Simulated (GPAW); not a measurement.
WS2 (Tungstenite), treated twice.

Symmetry: R3m, No. 160, trigonal system. The conventional cell has a = 3.158 Å, b = 3.158 Å, c = 18.490 Å, α = 90.00°, β = 90.00°, γ = 120.00°. Nearest to W lie 6 S at 2.39 to 2.42 Å. Nearest to S lie 3 W at 2.39 Å. Nearest to S lie 3 W at 2.42 Å. Farther neighbours and most contacts between anions are not listed.

```xyz
3
Lattice="1.5790 0.9116 6.1633 -1.5790 0.9116 6.1633 0.0000 -1.8233 6.1633" Properties=species:S:1:pos:R:3 pbc="T T T"
W     0.0000    0.0000    0.0000
S     0.0000    0.0000    4.6170
S     0.0000    0.0000    7.7473
```

The cell and positions come from the Crystallography Open Database and are kept as given unless a step says otherwise. Spin-orbit coupling is left out unless a run names it.

The first (GPAW, G0W0 on LDA, PAW, 6×6×6 mesh, 113 bands, screening to 96 eV, Godby-Needs plasmon pole) moved the gap on the mesh from 0.94 eV to 1.36 eV.

Q: What gap does the second give (GPAW, one-shot PBE0 on LDA, PAW, 6×6×6 mesh, static)?

2.12 eV, that is +0.76 eV from the first. A hybrid holds a fixed share of exchange, and no screening is computed.

Measured cost of this study's runs, whether or not they are used above (GPAW, WS2, 3 atoms, cutoff 450 eV), all on 4 MPI ranks of Arm Neoverse V1, shared host:

| run | level | k-mesh | bands | screening cutoff | frequencies | wall time |
| --- | --- | --- | --- | --- | --- | --- |
| SCF | LDA | 8×8×8 | – | – | – | 19 s |
| states at fixed density | LDA | 6×6×6 | 254 | – | – | 28 s |
| G0W0 | LDA | 6×6×6 | 113 | 96 eV | plasmon pole | 11 min |
| hybrid levels | PBE0 on LDA | 6×6×6 | – | – | – | 12 s |

Each time is that of one step. Some steps read the files of earlier runs, which need not all be listed here.

[Paths, hosts, dates, memory and timing lines, banners, echoed tables and standing remarks are left out of the program output.]

[Logs are printed without paths, hosts, clocks, repeated set-up lines and the standing remarks that a program may print on its own settings, such as how far it seeks lower states.]

[Runs of the session that timed out or met a known fault of the program may be left out.]

[Hosts, paths, dates, database ids (printed as entryN), source tags and the programs' standing remarks are cut or masked in the printed files.]
